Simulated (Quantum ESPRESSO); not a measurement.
Consider LiCuO2 (Pnnm).

```
CELL_PARAMETERS angstrom
5.14939 0.00000 0.00000
0.00000 5.33808 0.00000
0.00000 0.00000 2.75618
ATOMIC_POSITIONS crystal
Cu 0.50000 0.50000 0.00000
Cu 0.00000 0.00000 0.50000
O 0.30360 0.35641 0.50000
O 0.80360 0.14358 0.00000
O 0.69640 0.64358 0.50000
O 0.19640 0.85642 0.00000
Li 0.50000 0.00000 0.50000
Li 0.00000 0.50000 0.00000
```

Absorber: atom 3, with 2 Cu at 1.87 Å (bent, 95°, site symmetry m). Method: Quantum ESPRESSO XSpectra, PBEsol + U (Cu 5 eV), full core hole (charged cell), 16-atom cell with 5.5 Å between holes, 5×5×5 k points, dipole transitions, Lorentzian half width 0.3 eV up to 4 eV, rising linearly to 2.5 eV at 25 eV.

Q: Predict the near-edge structure at the O K edge.

Main maxima up to 24 eV above the zero (height): 0.4 eV (2.23) and 10.4 eV (2.13). A K edge sees empty p states; the first features are O p mixed into the empty d states of the Cu neighbours, and the broad ones above probably into the cations' higher empty bands. The total-energy difference plus the lowest empty eigenvalue puts the zero at 534.34 eV. One term is added: -8.91 eV, since the hole is spin-paired here and a spin-polarised one costs that much less in the free atom (computed apart). The photon energy is then 525.43 eV. The functional and the charged cell's background leave an error in such absolute values: in the free atom PBEsol prices this hole 2.1 eV below PBE (computed apart), and PBE is itself good to a few eV.

The O K spectrum (energy from the lowest empty level; intensity scaled to a mean of 1 over the first 20 eV; the points at xe0, where the cut of filled states can leave a spike, are interpolated; polarised curves are means over the symmetry-equivalent atoms):

```
E (eV)  isotropic  ε ∥ x  ε ∥ y  ε ∥ z
  -2.0       0.06   0.06   0.04   0.08
  -1.5       0.09   0.10   0.06   0.12
  -1.0       0.16   0.17   0.11   0.20
  -0.5       0.38   0.44   0.28   0.43
   0.0       1.41   1.75   1.08   1.41
   0.5       2.19   1.70   1.08   3.79
   1.0       0.86   0.51   0.37   1.69
   1.5       0.28   0.20   0.15   0.49
   2.0       0.14   0.12   0.09   0.23
   2.5       0.10   0.09   0.07   0.15
   3.0       0.08   0.07   0.06   0.11
   3.5       0.08   0.07   0.06   0.10
   4.0       0.08   0.08   0.07   0.10
   4.5       0.11   0.11   0.10   0.13
   5.0       0.17   0.17   0.15   0.18
   5.5       0.27   0.26   0.25   0.28
   6.0       0.43   0.42   0.40   0.46
   6.5       0.65   0.67   0.61   0.68
   7.0       0.98   1.06   0.92   0.96
   7.5       1.32   1.47   1.25   1.24
   8.0       1.61   1.84   1.53   1.46
   8.5       1.84   2.12   1.77   1.64
   9.0       1.95   2.21   1.87   1.78
   9.5       2.01   2.18   1.95   1.90
  10.0       2.09   2.14   2.16   1.97
  10.5       2.12   1.98   2.41   1.98
  11.0       2.01   1.72   2.26   2.05
  11.5       1.82   1.52   1.81   2.14
  12.0       1.65   1.39   1.43   2.13
  12.5       1.47   1.27   1.19   1.96
  13.0       1.30   1.15   1.02   1.72
  13.5       1.15   1.06   0.91   1.48
  14.0       1.03   0.98   0.84   1.28
  14.5       0.95   0.91   0.80   1.13
  15.0       0.90   0.85   0.80   1.04
  15.5       0.88   0.82   0.83   0.99
  16.0       0.88   0.80   0.87   0.96
  16.5       0.87   0.78   0.89   0.93
  17.0       0.85   0.76   0.88   0.90
  17.5       0.81   0.76   0.82   0.86
  18.0       0.78   0.75   0.75   0.83
  18.5       0.74   0.76   0.67   0.80
  19.0       0.72   0.77   0.62   0.78
  19.5       0.71   0.78   0.58   0.78
  20.0       0.70   0.79   0.56   0.77
  20.5       0.69   0.78   0.55   0.75
  21.0       0.68   0.76   0.55   0.72
  21.5       0.67   0.75   0.56   0.69
  22.0       0.66   0.74   0.58   0.67
  22.5       0.67   0.74   0.60   0.66
  23.0       0.68   0.75   0.63   0.66
  23.5       0.69   0.76   0.66   0.66
  24.0       0.71   0.77   0.69   0.67
  24.5       0.72   0.78   0.72   0.67
  25.0       0.73   0.79   0.74   0.67
  25.5       0.74   0.79   0.76   0.66
  26.0       0.75   0.80   0.79   0.65
  26.5       0.75   0.80   0.81   0.64
  27.0       0.76   0.80   0.84   0.63
  27.5       0.76   0.80   0.86   0.63
  28.0       0.78   0.80   0.90   0.63
  28.5       0.79   0.81   0.93   0.63
  29.0       0.80   0.81   0.95   0.64
  29.5       0.81   0.81   0.97   0.65
  30.0       0.82   0.81   0.97   0.67
  30.5       0.82   0.80   0.96   0.68
  31.0       0.82   0.80   0.95   0.70
  31.5       0.81   0.79   0.93   0.72
  32.0       0.81   0.78   0.91   0.74
```

The starting moments shrank to 0.00 μB or less, so this is hardly a magnetic state. The holes are only 5.5 Å apart, so the shape is probably not converged with cell size; no larger cell was run here. The structure is a computed Materials Project entry and may be a hypothetical form.

Wall times in the study that this comes from, which may hold more runs than are used here (LiCuO2, cutoff 50 Ry), on shared hosts:

| program | run | level | atoms | k-mesh | core hole | hardware | wall time |
| --- | --- | --- | --- | --- | --- | --- | --- |
| Quantum ESPRESSO's pw.x | SCF | PBEsol+U, spin-polarised | 8 | 5×5×10 | – | 4 MPI ranks of Arm Neoverse V1 | 2.6 min |
| Quantum ESPRESSO's pw.x | SCF | PBEsol+U, spin-polarised | 16 | 4×4×4 | FCH | 4 MPI ranks of Arm Neoverse V1 | 6.1 min |
| Quantum ESPRESSO's xspectra.x | a stored spectrum broadened anew | PBEsol+U | 16 | 5×5×5 | FCH | 1 thread of Arm Neoverse V1 | 10 s |

Each time is that of one step. Some steps read the files of earlier runs, which need not all be listed here.

[Banner, clock and machine lines of the logs are left out without a mark of their own.]

[Logs are printed without paths, hosts, clocks, repeated set-up lines and the standing remarks that a program may print on its own settings, such as how far it seeks lower states.]

[Hosts, paths, dates, database ids (printed as entryN), source tags and the programs' standing remarks are cut or masked in the printed files.]

[Lists of maxima count a maximum above −3 eV only where it reaches 4 % of the highest in the window and stands out from its surroundings by 2 % of it (1.5 % where it reaches 55 %); shoulders and weaker maxima are passed over, and of the rest the first, up to two pre-edge ones and the few strongest are named.]

[This study's Quantum ESPRESSO runs used version 7.5.]
